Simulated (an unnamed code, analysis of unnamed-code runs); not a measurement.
# Preparing BeH2 (Ibam) as a host crystal, part 2 of 3

Aim: the runs on the perfect crystal BeH2 (Ibam) that a defect calculation needs first.

unnamed code; plane-wave PAW DFT, LDA; relaxation of the host's cell and atoms (the session's first sound run).

So far: Starting point; Host cell relaxation; Primitive cell on a dense mesh.

**4. Self-consistent run**

This step: plane-wave PAW DFT, LDA; single point of the defect-free supercell, a test of its k-points (unnamed code).

System of this step: BeH2 (Ibam). The cell holds 72 atoms: 24 Be and 48 H. Cell: a = 11.393 Å, b = 8.400 Å, c = 9.480 Å, α = 78.9°, β = 46.3°, γ = 54.7°.

Contents of pristine.sampling/input.yaml:

```yaml
crystal:
  lattice:
    - [0.0, 8.6344142537, 7.4325797183]
    - [3.9141278103, 0.0, 7.4325797183]
    - [3.9141278103, 8.6344142537, 0.0]
  atoms:
    - { symbol: Be, position: [0.125, 0.625, 0.375] }
    - { symbol: Be, position: [0.375, 0.875, 0.625] }
    - { symbol: Be, position: [0.625, 0.125, 0.875] }
    - { symbol: Be, position: [0.875, 0.375, 0.125] }
    - { symbol: Be, position: [0.125, 0.625, 0.875] }
    - { symbol: Be, position: [0.375, 0.875, 0.125] }
    - { symbol: Be, position: [0.625, 0.125, 0.375] }
    - { symbol: Be, position: [0.875, 0.375, 0.625] }
    - { symbol: Be, position: [0.0236795842, 0.4763204158, 0.6444564876] }
    - { symbol: Be, position: [0.2736795842, 0.7263204158, 0.8944564876] }
    - { symbol: Be, position: [0.5236795842, 0.9763204158, 0.1444564876] }
    - { symbol: Be, position: [0.7736795842, 0.2263204158, 0.3944564876] }
    - { symbol: Be, position: [0.1444564876, 0.3555435124, 0.0236795842] }
    - { symbol: Be, position: [0.3944564876, 0.6055435124, 0.2736795842] }
    - { symbol: Be, position: [0.6444564876, 0.8555435124, 0.5236795842] }
    - { symbol: Be, position: [0.8944564876, 0.1055435124, 0.7736795842] }
    - { symbol: Be, position: [0.1055435124, 0.8944564876, 0.2263204158] }
    - { symbol: Be, position: [0.3555435124, 0.1444564876, 0.4763204158] }
    - { symbol: Be, position: [0.6055435124, 0.3944564876, 0.7263204158] }
    - { symbol: Be, position: [0.8555435124, 0.6444564876, 0.9763204158] }
    - { symbol: Be, position: [0.2263204158, 0.7736795842, 0.6055435124] }
    - { symbol: Be, position: [0.4763204158, 0.0236795842, 0.8555435124] }
    - { symbol: Be, position: [0.7263204158, 0.2736795842, 0.1055435124] }
    - { symbol: Be, position: [0.9763204158, 0.5236795842, 0.3555435124] }
    - { symbol: H, position: [0.1591518103, 0.9956370192, 0.2512832536] }
    - { symbol: H, position: [0.4091518103, 0.2456370192, 0.5012832536] }
    - { symbol: H, position: [0.6591518103, 0.4956370192, 0.7512832536] }
    - { symbol: H, position: [0.9091518103, 0.7456370192, 1.0012832536] }
    - { symbol: H, position: [0.0043629808, 0.8408481897, 0.4060720831] }
    - { symbol: H, position: [0.2543629808, 0.0908481897, 0.6560720831] }
    - { symbol: H, position: [0.5043629808, 0.3408481897, 0.9060720831] }
    - { symbol: H, position: [0.7543629808, 0.5908481897, 0.1560720831] }
    - { symbol: H, position: [0.2512832536, 0.5939279169, 0.6591518103] }
    - { symbol: H, position: [0.5012832536, 0.8439279169, 0.9091518103] }
    - { symbol: H, position: [0.7512832536, 0.0939279169, 0.1591518103] }
    - { symbol: H, position: [1.0012832536, 0.3439279169, 0.4091518103] }
    - { symbol: H, position: [0.0939279169, 0.7512832536, 0.9956370192] }
    - { symbol: H, position: [0.3439279169, 1.0012832536, 0.2456370192] }
    - { symbol: H, position: [0.5939279169, 0.2512832536, 0.4956370192] }
    - { symbol: H, position: [0.8439279169, 0.5012832536, 0.7456370192] }
    - { symbol: H, position: [0.2171348294, 0.7828651706, 0.4609412419] }
    - { symbol: H, position: [0.4671348294, 0.0328651706, 0.7109412419] }
    - { symbol: H, position: [0.7171348294, 0.2828651706, 0.9609412419] }
    - { symbol: H, position: [0.9671348294, 0.5328651706, 0.2109412419] }
    - { symbol: H, position: [0.2109412419, 0.2890587581, 0.4671348294] }
    - { symbol: H, position: [0.4609412419, 0.5390587581, 0.7171348294] }
    - { symbol: H, position: [0.7109412419, 0.7890587581, 0.9671348294] }
    - { symbol: H, position: [0.9609412419, 0.0390587581, 0.2171348294] }
    - { symbol: H, position: [0.0328651706, 0.4671348294, 0.7890587581] }
    - { symbol: H, position: [0.2828651706, 0.7171348294, 0.0390587581] }
    - { symbol: H, position: [0.5328651706, 0.9671348294, 0.2890587581] }
    - { symbol: H, position: [0.7828651706, 0.2171348294, 0.5390587581] }
    - { symbol: H, position: [0.0390587581, 0.9609412419, 0.7828651706] }
    - { symbol: H, position: [0.2890587581, 0.2109412419, 0.0328651706] }
    - { symbol: H, position: [0.5390587581, 0.4609412419, 0.2828651706] }
    - { symbol: H, position: [0.7890587581, 0.7109412419, 0.5328651706] }
    - { symbol: H, position: [0.1560720831, 0.4987167464, 0.2543629808] }
    - { symbol: H, position: [0.4060720831, 0.7487167464, 0.5043629808] }
    - { symbol: H, position: [0.6560720831, -0.0012832536, 0.7543629808] }
    - { symbol: H, position: [0.9060720831, 0.2487167464, 0.0043629808] }
    - { symbol: H, position: [-0.0012832536, 0.6560720831, 0.5908481897] }
    - { symbol: H, position: [0.2487167464, 0.9060720831, 0.8408481897] }
    - { symbol: H, position: [0.4987167464, 0.1560720831, 0.0908481897] }
    - { symbol: H, position: [0.7487167464, 0.4060720831, 0.3408481897] }
    - { symbol: H, position: [0.2456370192, 0.4091518103, 0.8439279169] }
    - { symbol: H, position: [0.4956370192, 0.6591518103, 0.0939279169] }
    - { symbol: H, position: [0.7456370192, 0.9091518103, 0.3439279169] }
    - { symbol: H, position: [0.9956370192, 0.1591518103, 0.5939279169] }
    - { symbol: H, position: [0.0908481897, 0.2543629808, -0.0012832536] }
    - { symbol: H, position: [0.3408481897, 0.5043629808, 0.2487167464] }
    - { symbol: H, position: [0.5908481897, 0.7543629808, 0.4987167464] }
    - { symbol: H, position: [0.8408481897, 0.0043629808, 0.7487167464] }
basis:
  ecutwfc: 420
  xc_grid: 2
hamiltonian:
  xc: lda
kpoints:
  mp_grid: { grid: [1, 1, 1] }
scf:
  occupations: { method: fermi_dirac, width: 0.01 }
  max_iter: 80
```

On the command line:

```sh
$ dft run input.yaml --threads 4 --pin off --max-ram 7536MiB --backend cpu --events-out ev --progress --plain --runs-dir out
```

Numbers of over 12 decimals in the logs are rounded to 6 here.

Output:

```text
[...]
Crystal: 72 atoms, lattice volume = 502.386 Å³
Basis set: ecut = 420 eV, 9757 PW (Γ), exchange–correlation on 160×120×128 points (8 copies of the dense FFT grid, shifted against one another)
Bands: 120, of which v1, the nominal top of the filled ones, is band 48 counted from 1 (47 counted from 0)
Symmetry: 32 space group operations
[...]
k-points: 1
[...]
SCF iter   1: F=—  HF=-2869.826049 eV  |F-HF|=—  |Δ(HF+E_count)|=         —  Δρ=1.31e-2  dr2=5.44e-1  ethr=1.77e-3  ⟨swp⟩=8.0  Hψ=796  notcnv=0  defer=6
[...]
SCF iter   6: F=-2869.626020 eV  HF=-2869.626020 eV  |F-HF|=6.62e-9  |Δ(HF+E_count)|=   1.26e-7  Δρ=2.56e-6  dr2=4.14e-8  ethr=5.23e-10  ⟨swp⟩=2.0  Hψ=107  notcnv=0
SCF 1 converged in 6 iterations: F = -2869.626020 eV  dr2 = 4.14e-8
[...]
SCF converged after 6 iterations
Free energy (F): -2869.626020 eV
[...]
Internal energy: -2869.626020 eV  (E = F + TS)
E sigma→0 (E₀):  -2869.626020 eV
Fermi energy:    1.648388 eV
[...]
```

Wall time 0.86 s (4 threads of Intel Xeon Platinum 8488C (Sapphire Rapids), shared host); peak memory 0.55 GiB; 2.7 s of CPU time.

Numbers from this step:

```
energy over dense mesh : 0.01946 eV/atom
```

**5. Defect free supercell relaxed from its symmetric sites**

This cell, the one that will hold the defects, is built from the relaxed host. Its coarser k-points can move the atoms a little, so it is relaxed from the symmetric sites, as the reference for the test of stability.

This step: plane-wave PAW DFT, LDA; relaxation of the defect-free supercell from its symmetric sites (unnamed code).

pristine.symmetric/input.yaml, as its differences from pristine.sampling/input.yaml of step 4:

```diff
@@ -88 +88,12 @@
   max_iter: 80
+output:
+  forces: true
+relax:
+  f_tol: 0.01
+  max_steps: 60
+  escape_saddle: false
+checkpoint:
+  write: "../pristine.symmetric.run"
+  compress: false
+  write_wavefunctions: false
+  write_every: 100000
```

Output:

```text
[...]
Crystal: 72 atoms, lattice volume = 502.386 Å³
Basis set: ecut = 420 eV, 9757 PW (Γ), exchange–correlation on 160×120×128 points (8 copies of the dense FFT grid, shifted against one another)
Bands: 120, of which v1, the nominal top of the filled ones, is band 48 counted from 1 (47 counted from 0)
Symmetry: 32 space group operations
[...]
k-points: 1
[...]
SCF iter   1: F=—  HF=-2869.826050 eV  |F-HF|=—  |Δ(HF+E_count)|=         —  Δρ=1.31e-2  dr2=5.44e-1  ethr=1.77e-3  ⟨swp⟩=8.0  Hψ=796  notcnv=0  defer=6
[...]
SCF iter   6: F=-2869.626020 eV  HF=-2869.626020 eV  |F-HF|=9.83e-9  |Δ(HF+E_count)|=   1.10e-7  Δρ=2.63e-6  dr2=4.50e-8  ethr=1.35e-9  ⟨swp⟩=2.0  Hψ=269  notcnv=0
SCF 1 converged in 6 iterations: F = -2869.626020 eV  dr2 = 4.50e-8
[...]
relax step   1: F+E_penalty+E_count = -2869.62602041 eV  Δ(F+E_penalty+E_count) = +0.000e0 eV  max|allowed force component| = 2.067e-1 eV/Å  Δτ_max = 0.0000 Å  (6 SCF iters, dr2 threshold 2.50e-6 eV, accepted)
[...]
relax step   2: F+E_penalty+E_count = -2869.66866444 eV  Δ(F+E_penalty+E_count) = -4.264e-2 eV  max|allowed force component| = 9.412e-2 eV/Å  Δτ_max = 0.0209 Å  (5 SCF iters, dr2 threshold 2.67e-6 eV, accepted)
relax step   3: F+E_penalty+E_count = -2869.67799016 eV  Δ(F+E_penalty+E_count) = -9.326e-3 eV  max|allowed force component| = 8.170e-3 eV/Å  Δτ_max = 0.0078 Å  (5 SCF iters, dr2 threshold 5.54e-7 eV, accepted)
[...]
SCF iter   2: F=-2869.677990 eV  HF=-2869.677990 eV  |F-HF|=1.12e-10  |Δ(HF+E_count)|=  1.50e-10  Δρ=3.08e-7  dr2=6.40e-10  ethr=1.85e-12  ⟨swp⟩=2.0  Hψ=170  notcnv=0
SCF 4 converged in 2 iterations: F = -2869.677990 eV  dr2 = 6.40e-10
relax step   4: F+E_penalty+E_count = -2869.67799016 eV  Δ(F+E_penalty+E_count) = -9.459e-11 eV  max|allowed force component| = 8.170e-3 eV/Å  Δτ_max = 0.0000 Å  (2 SCF iters, accepted)
SCF converged after 2 iterations
Free energy (F): -2869.677990 eV
[...]
Internal energy: -2869.677990 eV  (E = F + TS)
E sigma→0 (E₀):  -2869.677990 eV
Fermi energy:    1.673789 eV
[...]
--- Forces (eV/Å), atoms counted from 1 ---
  atom   1  Be    -0.00000000    -0.00000000    -0.00000000
  atom   2  Be    -0.00000000     0.00000000    -0.00000000
  atom   3  Be    -0.00000000    -0.00000000    -0.00000000
  atom   4  Be    -0.00000000     0.00000000    -0.00000000
  atom   5  Be    -0.00000000    -0.00000000     0.00000000
  atom   6  Be    -0.00000000    -0.00000000     0.00000000
  atom   7  Be    -0.00000000     0.00000000     0.00000000
  atom   8  Be    -0.00000000    -0.00000000     0.00000000
  atom   9  Be     0.00747123    -0.00298510    -0.00000000
  atom  10  Be     0.00747123    -0.00298510    -0.00000000
  atom  11  Be     0.00747123    -0.00298510    -0.00000000
  atom  12  Be     0.00747123    -0.00298510    -0.00000000
  atom  13  Be    -0.00747123    -0.00298510     0.00000000
  atom  14  Be    -0.00747123    -0.00298510     0.00000000
  atom  15  Be    -0.00747123    -0.00298510    -0.00000000
  atom  16  Be    -0.00747123    -0.00298510     0.00000000
  atom  17  Be     0.00747123     0.00298510    -0.00000000
  atom  18  Be     0.00747123     0.00298510    -0.00000000
  atom  19  Be     0.00747123     0.00298510    -0.00000000
  atom  20  Be     0.00747123     0.00298510     0.00000000
  atom  21  Be    -0.00747123     0.00298510     0.00000000
  atom  22  Be    -0.00747123     0.00298510     0.00000000
  atom  23  Be    -0.00747123     0.00298510     0.00000000
  atom  24  Be    -0.00747123     0.00298510     0.00000000
  atom  25  H      0.00008881    -0.00104739    -0.00196803
  atom  26  H      0.00008881    -0.00104739    -0.00196803
  atom  27  H      0.00008881    -0.00104739    -0.00196803
  atom  28  H      0.00008881    -0.00104739    -0.00196803
  atom  29  H      0.00008881    -0.00104739     0.00196803
  atom  30  H      0.00008881    -0.00104739     0.00196803
  atom  31  H      0.00008881    -0.00104739     0.00196803
  atom  32  H      0.00008881    -0.00104739     0.00196803
  atom  33  H     -0.00008881    -0.00104739     0.00196803
  atom  34  H     -0.00008881    -0.00104739     0.00196803
  atom  35  H     -0.00008881    -0.00104739     0.00196803
  atom  36  H     -0.00008881    -0.00104739     0.00196803
  atom  37  H      0.00008881     0.00104739     0.00196803
  atom  38  H      0.00008881     0.00104739     0.00196803
  atom  39  H      0.00008881     0.00104739     0.00196803
  atom  40  H      0.00008881     0.00104739     0.00196803
[...]
atom  61  H      0.00008881     0.00104739    -0.00196803
  atom  62  H      0.00008881     0.00104739    -0.00196803
  atom  63  H      0.00008881     0.00104739    -0.00196803
  atom  64  H      0.00008881     0.00104739    -0.00196803
  atom  65  H     -0.00008881     0.00104739    -0.00196803
  atom  66  H     -0.00008881     0.00104739    -0.00196803
  atom  67  H     -0.00008881     0.00104739    -0.00196803
  atom  68  H     -0.00008881     0.00104739    -0.00196803
  atom  69  H     -0.00008881     0.00104739     0.00196803
  atom  70  H     -0.00008881     0.00104739     0.00196803
  atom  71  H     -0.00008881     0.00104739     0.00196803
  atom  72  H     -0.00008881     0.00104739     0.00196803
  max |Σ_I F_I| component: 4.36e-18 eV/Å
--- Relaxed structure (4 steps of the walk, 4 accepted, 0 SCFs on fresh bases) ---
  F+E_penalty+E_count = -2869.67799016 eV   max|allowed force component| = 8.170e-3 eV/Å
  atoms:
    - { symbol: Be, position: [0.125000, 0.625, 0.375000] }
    - { symbol: Be, position: [0.375000, 0.875, 0.625000] }
    - { symbol: Be, position: [0.625, 0.125000, 0.875000] }
    - { symbol: Be, position: [0.875, 0.375, 0.125000] }
    - { symbol: Be, position: [0.125000, 0.625, 0.875000] }
    - { symbol: Be, position: [0.375, 0.875, 0.125000] }
    - { symbol: Be, position: [0.625, 0.125000, 0.375000] }
    - { symbol: Be, position: [0.875, 0.375000, 0.625000] }
    - { symbol: Be, position: [0.027033, 0.472967, 0.640822] }
    - { symbol: Be, position: [0.277033, 0.722967, 0.890822] }
    - { symbol: Be, position: [0.527033, 0.972967, 0.140822] }
    - { symbol: Be, position: [0.777033, 0.222967, 0.390822] }
    - { symbol: Be, position: [0.140822, 0.359178, 0.027033] }
    - { symbol: Be, position: [0.390822, 0.609178, 0.277033] }
    - { symbol: Be, position: [0.640822, 0.859178, 0.527033] }
    - { symbol: Be, position: [0.890822, 0.109178, 0.777033] }
    - { symbol: Be, position: [0.109178, 0.890822, 0.222967] }
    - { symbol: Be, position: [0.359178, 0.140822, 0.472967] }
    - { symbol: Be, position: [0.609178, 0.390822, 0.722967] }
    - { symbol: Be, position: [0.859178, 0.640822, 0.972967] }
    - { symbol: Be, position: [0.222967, 0.777033, 0.609178] }
    - { symbol: Be, position: [0.472967, 0.027033, 0.859178] }
    - { symbol: Be, position: [0.722967, 0.277033, 0.109178] }
    - { symbol: Be, position: [0.972967, 0.527033, 0.359178] }
    - { symbol: H, position: [0.160315, 0.993772, 0.249521] }
    - { symbol: H, position: [0.410315, 0.243772, 0.499521] }
    - { symbol: H, position: [0.660315, 0.493772, 0.749521] }
    - { symbol: H, position: [0.910315, 0.743772, 0.999521] }
    - { symbol: H, position: [0.006228, 0.839685, 0.403608] }
    - { symbol: H, position: [0.256228, 0.089685, 0.653608] }
    - { symbol: H, position: [0.506228, 0.339685, 0.903608] }
    - { symbol: H, position: [0.756228, 0.589685, 0.153608] }
    - { symbol: H, position: [0.249521, 0.596392, 0.660315] }
    - { symbol: H, position: [0.499521, 0.846392, 0.910315] }
    - { symbol: H, position: [0.749521, 0.096392, 0.160315] }
    - { symbol: H, position: [0.999521, 0.346392, 0.410315] }
    - { symbol: H, position: [0.096392, 0.749521, 0.993772] }
    - { symbol: H, position: [0.346392, 0.999521, 0.243772] }
    - { symbol: H, position: [0.596392, 0.249521, 0.493772] }
    - { symbol: H, position: [0.846392, 0.499521, 0.743772] }
    - { symbol: H, position: [0.217217, 0.782783, 0.462053] }
    - { symbol: H, position: [0.467217, 0.032783, 0.712053] }
    - { symbol: H, position: [0.717217, 0.282783, 0.962053] }
    - { symbol: H, position: [0.967217, 0.532783, 0.212053] }
    - { symbol: H, position: [0.212053, 0.287947, 0.467217] }
    - { symbol: H, position: [0.462053, 0.537947, 0.717217] }
    - { symbol: H, position: [0.712053, 0.787947, 0.967217] }
    - { symbol: H, position: [0.962053, 0.037947, 0.217217] }
    - { symbol: H, position: [0.032783, 0.467217, 0.787947] }
    - { symbol: H, position: [0.282783, 0.717217, 0.037947] }
    - { symbol: H, position: [0.532783, 0.967217, 0.287947] }
    - { symbol: H, position: [0.782783, 0.217217, 0.537947] }
    - { symbol: H, position: [0.037947, 0.962053, 0.782783] }
    - { symbol: H, position: [0.287947, 0.212053, 0.032783] }
    - { symbol: H, position: [0.537947, 0.462053, 0.282783] }
    - { symbol: H, position: [0.787947, 0.712053, 0.532783] }
    - { symbol: H, position: [0.153608, 0.500479, 0.256228] }
    - { symbol: H, position: [0.403608, 0.750479, 0.506228] }
    - { symbol: H, position: [0.653608, 0.000479, 0.756228] }
    - { symbol: H, position: [0.903608, 0.250479, 0.006228] }
    - { symbol: H, position: [0.000479, 0.653608, 0.589685] }
    - { symbol: H, position: [0.250479, 0.903608, 0.839685] }
    - { symbol: H, position: [0.500479, 0.153608, 0.089685] }
    - { symbol: H, position: [0.750479, 0.403608, 0.339685] }
    - { symbol: H, position: [0.243772, 0.410315, 0.846392] }
    - { symbol: H, position: [0.493772, 0.660315, 0.096392] }
    - { symbol: H, position: [0.743772, 0.910315, 0.346392] }
    - { symbol: H, position: [0.993772, 0.160315, 0.596392] }
    - { symbol: H, position: [0.089685, 0.256228, 0.000479] }
    - { symbol: H, position: [0.339685, 0.506228, 0.250479] }
    - { symbol: H, position: [0.589685, 0.756228, 0.500479] }
    - { symbol: H, position: [0.839685, 0.006228, 0.750479] }
```

Run time: 2.9 s. Hardware: 4 threads; peak memory 0.6 GiB; 9.4 s of CPU time.

The steps of the relaxation:

```csv
step,energy less that of the first step (eV),largest force component (eV/Å)
1,0.0000,0.2067
2,-0.0426,0.0941
3,-0.0520,0.0082
4,-0.0520,0.0082
```

The run keeps the 32 symmetry operations that it works with, so distortions that break them were not tested.

The atoms that moved most (Å):

```csv
atom,dx,dy,dz,length
Be10,-0.027,-0.002,0.000,0.027
Be19,-0.027,0.002,0.000,0.027
Be20,-0.027,0.002,0.000,0.027
Be11,-0.027,-0.002,0.000,0.027
Be9,-0.027,-0.002,0.000,0.027
Be17,-0.027,0.002,0.000,0.027
Be24,0.027,0.002,0.000,0.027
Be23,0.027,0.002,0.000,0.027
```

The relaxation ends 0.7 meV an atom lower, with a largest force component of 0.0082 eV/Å.

(Continued in part 3 of 3.)

[Logs are printed without paths, hosts, clocks, repeated set-up lines and the standing remarks that a program may print on its own settings, such as how far it seeks lower states.]

[Hosts, paths, dates, database ids (printed as entryN), source tags and the programs' standing remarks are cut or masked in the printed files.]

[Runs of the host that timed out are not shown.]

[For some hosts the program warned that the k-mesh of the response run may be too coarse for force constants and the static dielectric constant; such warnings are not always shown.]
